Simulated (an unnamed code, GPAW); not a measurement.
# Polarisability and absorbance of two-dimensional MoS2, part 2 of 2

Aim: how much light one layer of MoS2 absorbs, and at which energies. The cell is first relaxed with the unnamed code.

GPAW 26.7.0; DFT, PBE, plane-wave PAW (GPAW data sets), scalar-relativistic, RPA, optical limit.

So far: The starting structure; Relaxation.

**3. Ground state**

First the ground state: is it a metal or has it a gap?

This step: DFT, PBE, plane-wave PAW (GPAW data sets), scalar-relativistic, ground state (GPAW 26.7.0).

The cell differs from the one that the last finished run ended in (c 30.061 → 19.130 Å).

Contents of gs.py:

```python
from ase import Atoms
from ase.dft.bandgap import bandgap
from gpaw import GPAW, PW, FermiDirac

atoms = Atoms(['Mo', 'S', 'S'],
              cell=[[3.184683325612, 0.000000000000, 0.000000000000],
                    [-1.592341662806, 2.758016662989, 0.000000000000],
                    [0.000000000000, 0.000000000000, 19.130296000000]],
              scaled_positions=[[1.000000000000, 0.000000000000, 0.500000000000],
                                [0.666666666667, 0.333333333333, 0.418312306300],
                                [0.666666666667, 0.333333333333, 0.581687693700]],
              pbc=[True, True, False])
atoms.calc = GPAW(mode=PW(500), xc='PBE', kpts={'size': (8, 8, 1), 'gamma': True},
                  occupations=FermiDirac(0.05), maxiter=150, txt='gs.txt')
print('energy (eV)', atoms.get_potential_energy())
print('Fermi level (eV)', atoms.calc.get_fermi_level())
print('valence electrons', atoms.calc.get_number_of_electrons())
print('gap (eV)', bandgap(atoms.calc, output=None)[0])
print('direct gap (eV)', bandgap(atoms.calc, direct=True, output=None)[0])
atoms.calc.write('gs.gpw')
```

Run with:

```console
OMP_NUM_THREADS=1 python gs.py
```

Numbers of over 12 decimals in the logs are rounded to 6 here.

The program printed:

```text
__  _  _
 | _ |_)|_||  |
 |__||  | ||/\| - 26.7.0

Versions:
  Python: 3.12.14
  ASE:    3.29.0
  Numpy:  2.5.5
  Scipy:  1.18.1
  Libxc:  7.0.0

Input parameters:
  mode=PW(ecut=500.0),
  kpts=MonkhorstPack(size=(8, 8, 1), gamma=True),
  maxiter=150,
  occupations=Occupations(name='fermi-dirac', width=0.05, fixmagmom=False),
  xc=XC(name='PBE')

Diagonalizing LCAO Hamiltonian
Converting LCAO to pw mode

        S

           Mo

        S

Atoms  # Å, Bohr magnetons
|   | symbol |        x |        y |         z |    initial magnetic moments |
| 0 |     Mo | 3.184683 | 0.000000 |  9.565148 | ( 0.0000,  0.0000,  0.0000) |
| 1 |      S | 1.592342 | 0.919339 |  8.002438 | ( 0.0000,  0.0000,  0.0000) |
| 2 |      S | 1.592342 | 0.919339 | 11.127858 | ( 0.0000,  0.0000,  0.0000) |

Unit cell  # Å
| periodic |         x |        y |         z |   lengths |     angles |
|      yes |  3.184683 | 0.000000 |  0.000000 |  3.184683 |  90.000000 |
|      yes | -1.592342 | 2.758017 |  0.000000 |  3.184683 |  90.000000 |
|       no |  0.000000 | 0.000000 | 19.130296 | 19.130296 | 120.000000 |

Number of symmetries: 12
Symmetry operations  # r_c * U_cc + t_c -> r_c
|    | kind |            matrix            |
|  0 |  σ   |  1, 1, 0,  0,-1, 0,  0, 0, 1 |
|  1 |  C2  |  1, 1, 0,  0,-1, 0,  0, 0,-1 |
|  2 |  E   |  1, 0, 0,  0, 1, 0,  0, 0, 1 |
|  3 |  σ   |  1, 0, 0,  0, 1, 0,  0, 0,-1 |
|  4 |  C3  |  0, 1, 0, -1,-1, 0,  0, 0, 1 |
|  5 |  S3  |  0, 1, 0, -1,-1, 0,  0, 0,-1 |
|  6 |  σ   |  0,-1, 0, -1, 0, 0,  0, 0, 1 |
|  7 |  C2  |  0,-1, 0, -1, 0, 0,  0, 0,-1 |
|  8 |  σ   | -1, 0, 0,  1, 1, 0,  0, 0, 1 |
|  9 |  C2  | -1, 0, 0,  1, 1, 0,  0, 0,-1 |
| 10 |  C3  | -1,-1, 0,  1, 0, 0,  0, 0, 1 |
| 11 |  S3  | -1,-1, 0,  1, 0, 0,  0, 0,-1 |

BZ-sampling:
  Number of BZ points: 64
  Number of IBZ points: 10

  Monkhorst-Pack size: [8, 8, 1]
  Monkhorst-Pack shift: [0.0625, 0.0625, 0.0]

K-points  # in reciprocal-cell coordinates
|   |                                coordinates |     weight |
| 0 | (  0.00000000,   0.00000000,   0.00000000) | 0.01562500 |
| 1 | (  0.12500000,   0.00000000,   0.00000000) | 0.09375000 |
| 2 | (  0.25000000,  -0.12500000,   0.00000000) | 0.09375000 |
| 3 | (  0.25000000,   0.00000000,   0.00000000) | 0.09375000 |
| 4 | (  0.37500000,  -0.12500000,   0.00000000) | 0.18750000 |
| 5 | (  0.37500000,   0.00000000,   0.00000000) | 0.09375000 |
| 6 | (  0.37500000,   0.37500000,   0.00000000) | 0.09375000 |
| 7 | (  0.50000000,   0.25000000,   0.00000000) | 0.09375000 |
| 8 | (  0.50000000,   0.37500000,   0.00000000) | 0.18750000 |
| 9 | (  0.50000000,   0.50000000,   0.00000000) | 0.04687500 |

Plane wave coefficients: 4304
Cutoff: 500.0 eV

Spin-components: 1 (collinear spins)
Bands:           20
Projectors:      16
Spin-degeneracy: 2
Datatype:        complex128

Parallelization:
  kpt:    1
  domain: 1
  band:   1

Density:
  Valence electrons: 26.0
  Components: 1
  Grid points: [ 18  18 100]
  Charge: 0.0  # |e|

Potential:
  Grid points: [ 18  18 100]

species:
  Mo:
    name:    Molybdenum
    id:
    Z:       42.0
    valence: 14
    core:    28
    charge:  0.0  # [|e|]
    compensation charges:
      type: gauss
      rc: 0.38  # [Å]
      lmax: 2
    cutoffs:
      filter: 2.16  # [Å]
      core: 1.42  # [Å]
    projectors
    | kind |    occ | energy [eV] | rcut [Å] |
    |   4s |  2.000 |     -64.307 |    1.238 |
    |   5s |  1.000 |      -4.084 |    1.238 |
    |   4p |  6.000 |     -38.491 |    1.296 |
    |   5p |  0.000 |      -1.044 |    1.296 |
    |   4d |  5.000 |      -3.754 |    1.296 |
    |    d |        |      23.458 |    1.296 |

    Using partial waves for Mo as LCAO basis

  S:
    name:    Sulfur
    id:
    Z:       16.0
    valence: 6
    core:    10
    charge:  0.0  # [|e|]
    compensation charges:
      type: gauss
      rc: 0.24  # [Å]
      lmax: 2
    cutoffs:
      filter: 1.77  # [Å]
      core: 1.66  # [Å]
    projectors
    | kind |    occ | energy [eV] | rcut [Å] |
    |   3s |  2.000 |     -17.254 |    0.974 |
    |   3p |  4.000 |      -7.008 |    0.979 |
    |    s |        |       9.957 |    0.974 |
    |    p |        |      20.203 |    0.979 |
    |    d |        |       0.000 |    0.900 |

    Using partial waves for S as LCAO basis

Reference energy: -131849.312427  # eV

eigensolver:
  PPCG
  Converge bands: occupied
  niter=2

density mixing:
  MSR1-Mixer
  Pratt-step length: 0.05
  Maximum mixing coefficient: 0.75
  Old densities: 10
  SVD Regularization: 0.005
  Good broyden scale: 1.0
  Trust region scale: 1.0
  Backstep threshold: 4.0
  History deletion threshold: 6.0
  Fourier metric: weight=20.0, sigma=0.015

occupation numbers:
  Fermi-Dirac:
    width: 0.0500  # eV

poisson solver:
  ecut: 4000.0  # eV

xc functional:
  name: PBE with 2 nearest neighbor stencil

convergence criteria:
- Maximum [total energy] change in last 3 cyles: 0.0005 eV / valence electron
- Maximum integral of absolute [dens]ity change: 0.0001 electrons / valence electron
- Maximum integral of absolute [eigenst]ate change: 4e-08 eV^2 / valence electron
maximum number of iterations: 150

SCF iterations
|iter     |      energy | eigst |  dens |
|iter:   1||  -23.781426 | +0.37 |       |
|iter:   2||  -23.233452 | -1.12 | -0.97 |
|iter:   3||  -22.125547 | -0.92 | -1.04 |
|iter:   4||  -22.111700 | -2.04 | -1.52 |
|iter:   5||  -22.111974 | -2.86 | -1.82 |
|iter:   6||  -22.112079c| -4.09 | -2.77 |
|iter:   7||  -22.112076c| -4.57 | -3.10 |
|iter:   8||  -22.112060c| -5.38 | -3.40 |
|iter:   9||  -22.112060c| -6.50 | -4.19c|
|iter:  10||  -22.112060c| -7.36 | -4.95c|
|iter:  11||  -22.112060c| -7.93c| -5.62c|

Converged in 11 steps
Energy contributions relative to reference atoms: (reference = -131849.312427)

Energy contributions:
  Kinetic:          -2.583251
  Coulomb:          -4.155076
  Zero:             -0.139333
  External:          0.000000
  Xc:              -15.234400
  Entropy:          -0.000000
  Spinorbit:         0.000000
  ----------------------------
  Free energy:     -22.112060
  Extrapolated:    -22.112060

dipole moment: (21.362812, -12.333824, 0.000005)  # |e|*Ang

Fermi level: -0.780
Eigenvalues  # (at kpt = [0.000, 0.000, 0.000])
| band index |      eig [eV] | occ [0-2] |
|          0 |       -62.585 |     2.000 |
|        ... |               |           |
|          5 |       -14.434 |     2.000 |
|          6 |        -7.216 |     2.000 |
|          7 |        -4.240 |     2.000 |
|          8 |        -4.240 |     2.000 |
|          9 |        -3.417 |     2.000 |
|         10 |        -3.138 |     2.000 |
|         11 |        -3.138 |     2.000 |
|         12 |        -1.656 |     2.000 |
|         13 |         1.091 |     0.000 |
|         14 |         1.091 |     0.000 |
|         15 |         1.338 |     0.000 |
|         16 |         1.338 |     0.000 |
|         17 |         3.733 |     0.000 |
|         18 |         3.992 |     0.000 |
|         19 |         4.509 |     0.000 |

Gap: 1.815 eV
Transition (v -> c):
  (s=0, k=0, n=12, [0.00, 0.00, 0.00]) -> (s=0, k=6, n=13, [0.38, 0.38, 0.00])
Direct/indirect transitions are different
Direct gap: 1.962 eV
Transition at: (s=0, k=6, n=12, [0.38, 0.38, 0.00])
vacuum-level: 4.292  # V

--- standard output ---
energy (eV) -22.112060
Fermi level (eV) -0.780202
valence electrons 26.0
gap (eV) 1.815287
direct gap (eV) 1.962124
```

Read-outs, printed or worked out from the files:

```
energy                 : -22.11 eV
Fermi energy           : -0.7802 eV
gap on the k-mesh      : 1.815 eV
direct gap on the mesh : 1.962 eV
electrons              : 26
```

There is a gap, 1.82 eV on this mesh (points off the mesh can give less), so no carriers' term is needed.

**4. Bands for the response**

The response needs many more empty bands than the density does.

This step: DFT, PBE, plane-wave PAW (GPAW data sets), scalar-relativistic, bands at fixed density (GPAW 26.7.0).

Contents of nscf.py:

```python
from ase.dft.bandgap import bandgap
from gpaw import GPAW, FermiDirac

calc = GPAW('gs.gpw').fixed_density(kpts={'size': (20, 20, 1), 'gamma': True}, nbands=51, convergence={'bands': 45},
                                    occupations=FermiDirac(0.001), txt='nscf.txt')
print('gap (eV)', bandgap(calc, output=None)[0])
print('direct gap (eV)', bandgap(calc, direct=True, output=None)[0])
print('top band over the Fermi level (eV)', min(calc.get_eigenvalues(kpt=k)[44] for k in range(len(calc.get_ibz_k_points()))) - calc.get_fermi_level())
calc.write('full.gpw', mode='all')
```

Run with:

```console
OMP_NUM_THREADS=1 python nscf.py
```

The program printed:

```text
Diagonalizing LCAO Hamiltonian
Converting LCAO to pw mode
convergence criteria:
- Maximum integral of absolute [eigenst]ate change: 4e-08 eV^2 / valence electron
maximum number of iterations: 150

SCF iterations
|iter     |      energy | eigst |  dens |
|iter:   1||             | +3.43 |       |
|iter:   2||             | +2.08 |       |
|iter:   3||             | +1.19 |       |
|iter:   4||             | +0.24 |       |
|iter:   5||             | -0.64 |       |
|iter:   6||             | -1.52 |       |
|iter:   7||             | -2.34 |       |
|iter:   8||             | -3.11 |       |
|iter:   9||             | -3.85 |       |
|iter:  10||             | -4.56 |       |
|iter:  11||             | -5.18 |       |
|iter:  12||             | -5.70 |       |
|iter:  13||             | -6.10 |       |
|iter:  14||             | -6.42 |       |
|iter:  15||             | -6.73 |       |
|iter:  16||             | -6.99 |       |
|iter:  17||             | -7.29 |       |
|iter:  18||             | -7.60c|       |
SCF steps: 18
  __  _  _
 | _ |_)|_||  |
 |__||  | ||/\| - 26.7.0

Versions:
  Python: 3.12.14
  ASE:    3.29.0
  Numpy:  2.5.5
  Scipy:  1.18.1
  Libxc:  7.0.0

Input parameters:
  mode=PW(ecut=500.0),
  convergence={'bands': 45},
  gpts=array([ 18,  18, 100]),
  kpts=MonkhorstPack(size=(20, 20, 1), gamma=True),
  maxiter=150,
  nbands=51,
  occupations=Occupations(name='fermi-dirac', width=0.001, fixmagmom=False),
  parallel={},
  xc=XC(name='PBE')

--- standard output ---
gap (eV) 1.672830
direct gap (eV) 1.718680
top band over the Fermi level (eV) 17.334911
```

Read-outs, printed or worked out from the files:

```
gap on the k-mesh      : 1.673 eV
direct gap on the mesh : 1.719 eV
```

**5. Dielectric function, RPA**

Transitions between filled and empty bands, summed over the zone, give the optical response, so mesh, band count and broadening shape it.

The induced potential is part of this response.

This step: DFT, PBE, plane-wave PAW (GPAW data sets), scalar-relativistic, RPA, optical limit (GPAW 26.7.0).

Contents of df.py:

```python
from gpaw.response.df import DielectricFunction

df = DielectricFunction('full.gpw', frequencies={'type': 'nonlinear', 'domega0': 0.03, 'omega2': 8},
                        ecut=60,
                        eta=0.2,
                        nbands=45,
                        truncation='2D',
                        txt='df.txt')
for direction in ['x', 'z']:
    df.get_polarizability(xc='RPA', direction=direction, filename=f'df_{direction}.csv')
```

Run with:

```console
OMP_NUM_THREADS=1 python df.py
```

The program printed:

```text
Using integrator: PointIntegrator
NonLinearFrequencyDescriptor(from 0.000 to 85.358 eV, 526 points)
Nonperiodic BCs:  [False False  True]
Using integrator: PointIntegrator
NonLinearFrequencyDescriptor(from 0.000 to 85.358 eV, 526 points)
Nonperiodic BCs:  [False False  True]

Calculating chi0 body with:
    Ground state adapter containing:
    Number of spins: 1
    Number of kpoints: 400
    Number of irreducible kpoints: 44
    Number of completely occupied states: 13
    Number of partially occupied states: 13

    Linear response parametrization:
    q_c: [0.0, 0.0, 0.0]
    Number of frequency points: 526
    Planewave cutoff: 60.0
    Number of bands: 45
    Number of planewaves: 157
    Broadening (eta): 0.2

Integrating chi0 body.

Symmetries of q_c:
    Direct symmetries (Uq -> q): 12
    Indirect symmetries (TUq -> q): 12
In total 24 allowed symmetries.

44 groups of equivalent kpoints. 89.0% reduction.

Integral kind: spectral function

Calculating chi0 optical extensions with:
    Ground state adapter containing:
    Number of spins: 1
    Number of kpoints: 400
    Number of irreducible kpoints: 44
    Number of completely occupied states: 13
    Number of partially occupied states: 13

    Linear response parametrization:
    Number of frequency points: 526
    Planewave cutoff: 60.0
    Number of bands: 45
    Number of planewaves: 157
    Broadening (eta): 0.2
Integrating chi0 head and wings.

Symmetries of q_c:
    Direct symmetries (Uq -> q): 12
    Indirect symmetries (TUq -> q): 12
In total 24 allowed symmetries.

44 groups of equivalent kpoints. 89.0% reduction.

Integral kind: spectral function wings
```

This step gave:

```
static polarisability along x : 6.088 Å
strongest absorbance peak     : 2.960 eV
peak absorbance               : 17.52 %
```

Values under the direct gap are tails of Lorentzian lines. The absorbance of the free sheet, E ∥ x by photon energy; read off at these points:

```
photon energy (eV)  absorbance of the free sheet, E ∥ x (%)
              0.00                                        0
              0.50                                   0.0386
              1.00                                    0.201
              1.50                                    0.932
              2.00                                     3.47
              2.50                                     8.42
              3.00                                     17.4
              3.50                                     14.4
              4.00                                     13.6
              4.29                                     15.1
              4.50                                     13.7
              5.00                                     12.5
              5.50                                     10.9
              6.00                                     12.0
              6.23                                     12.6
              6.50                                     10.5
              7.00                                     8.52
              7.50                                     7.93
              8.00                                     5.83
              8.50                                     5.33
              9.00                                     7.22
              9.50                                     7.87
             10.00                                     8.60
             10.50                                     11.5
             10.81                                     12.3
             11.00                                     11.9
             11.50                                     10.4
             12.00                                     10.2
             12.50                                     8.66
             13.00                                     8.06
             13.50                                     7.95
             14.00                                     7.31
             14.50                                     6.67
```

The Im polarisability per area has structure finer than the step of the table below, so its rows give means over 0.5 eV, whole bins alone (the curve runs from 0 to 15.0 eV). Peaks (eV: height): E ∥ x 2.94: 11.5; E ∥ z 8.89: 0.103.

Values under the direct gap are tails of Lorentzian lines. The Im polarisability per area by photon energy; means over each step:

```
photon energy (eV)  E ∥ x (Å)  E ∥ z (Å)
               0.5      0.124     2.9e-4
               1.0      0.329     6.1e-4
               1.5       1.10     9.9e-4
               2.0       2.76    0.00156
               2.5       6.18    0.00314
               3.0       10.4    0.00681
               3.5       7.56     0.0109
               4.0       6.50     0.0134
               4.5       5.75     0.0207
               5.0       4.57     0.0198
               5.5       3.61     0.0232
               6.0       3.62     0.0321
               6.5       2.92     0.0365
               7.0       2.10     0.0515
               7.5       1.78     0.0539
               8.0       1.25     0.0675
               8.5       1.07     0.0837
               9.0       1.32     0.0971
               9.5       1.41     0.0790
              10.0       1.56     0.0783
              10.5       1.97     0.0833
              11.0       1.92     0.0864
              11.5       1.56      0.107
              12.0       1.44      0.107
              12.5       1.21      0.117
              13.0       1.07      0.125
              13.5       1.00      0.123
              14.0      0.890      0.135
              14.5      0.771      0.150
```

Re polarisability per area against photon energy:

```
photon energy (eV)  E ∥ x (Å)  E ∥ z (Å)
               0.0       6.09      0.372
               0.5       6.23      0.372
               1.0       6.73      0.373
               1.5       7.88      0.375
               2.0       8.38      0.378
               2.5       10.1      0.383
               3.0       3.63      0.387
               3.5       1.17      0.390
               4.0      0.274      0.395
               4.5     -0.970      0.397
               5.0      -1.00      0.399
               5.5     -0.931      0.411
               6.0     -0.982      0.411
               6.5      -1.85      0.426
               7.0      -1.54      0.422
               7.5      -1.24      0.429
               8.0      -1.08      0.435
               8.5     -0.476      0.436
               9.0     -0.204      0.414
               9.5     -0.196      0.415
              10.0     0.0183      0.431
              10.5     -0.232      0.430
              11.0     -0.754      0.457
              11.5     -0.949      0.452
              12.0     -0.865      0.458
              12.5     -0.948      0.470
              13.0     -0.896      0.474
              13.5     -0.889      0.480
              14.0     -0.920      0.502
              14.5     -0.900      0.516
```

**6. Results**

| Item | Value |
| --- | --- |
| static polarisability along x | 6.09 Å |
| strongest absorbance peak | 2.96 eV |
| peak absorbance | 17.5 % |

**Reading.** At this level (PBE, RPA) the MoS2 sheet has a static in-plane polarisability of 6.09 Å and absorbs 4.8 % of green light at normal incidence. In the base run the highest peak of the absorbance is 17.5 % of normally incident light, at 2.96 eV (E ∥ x, up to 15 eV). On the mesh the gap is 1.67 eV and the least direct gap 1.72 eV. Excitons and phonon-assisted transitions are missing; PBE gaps are as a rule too small, which pulls the onset down and the polarisability up. The sum runs over mesh points, so small or evenly spaced maxima can still be ripples of the mesh. GPAW gives the polarisability directly, with the Coulomb interaction cut off across the sheet. The mesh misses the corner K of the hexagonal zone, so gaps read from it can be too wide where band edges lie there. In this version of GPAW the matrix elements of the optical limit are incomplete, which can lower ε − 1 by up to a tenth where first-row anions or d states rule, and shift it by more in d metals. Besides steps told in other documents, this task had 1 run with a known fault of program or setting; those not told in a step above aren't shown.

[Machine, clock and banner lines and Python warnings are left out of the logs.]

[Logs are printed without paths, hosts, clocks, repeated set-up lines and the standing remarks that a program may print on its own settings, such as how far it seeks lower states.]

[Hosts, paths, dates, database ids (printed as entryN), source tags and the programs' standing remarks are cut or masked in the printed files.]
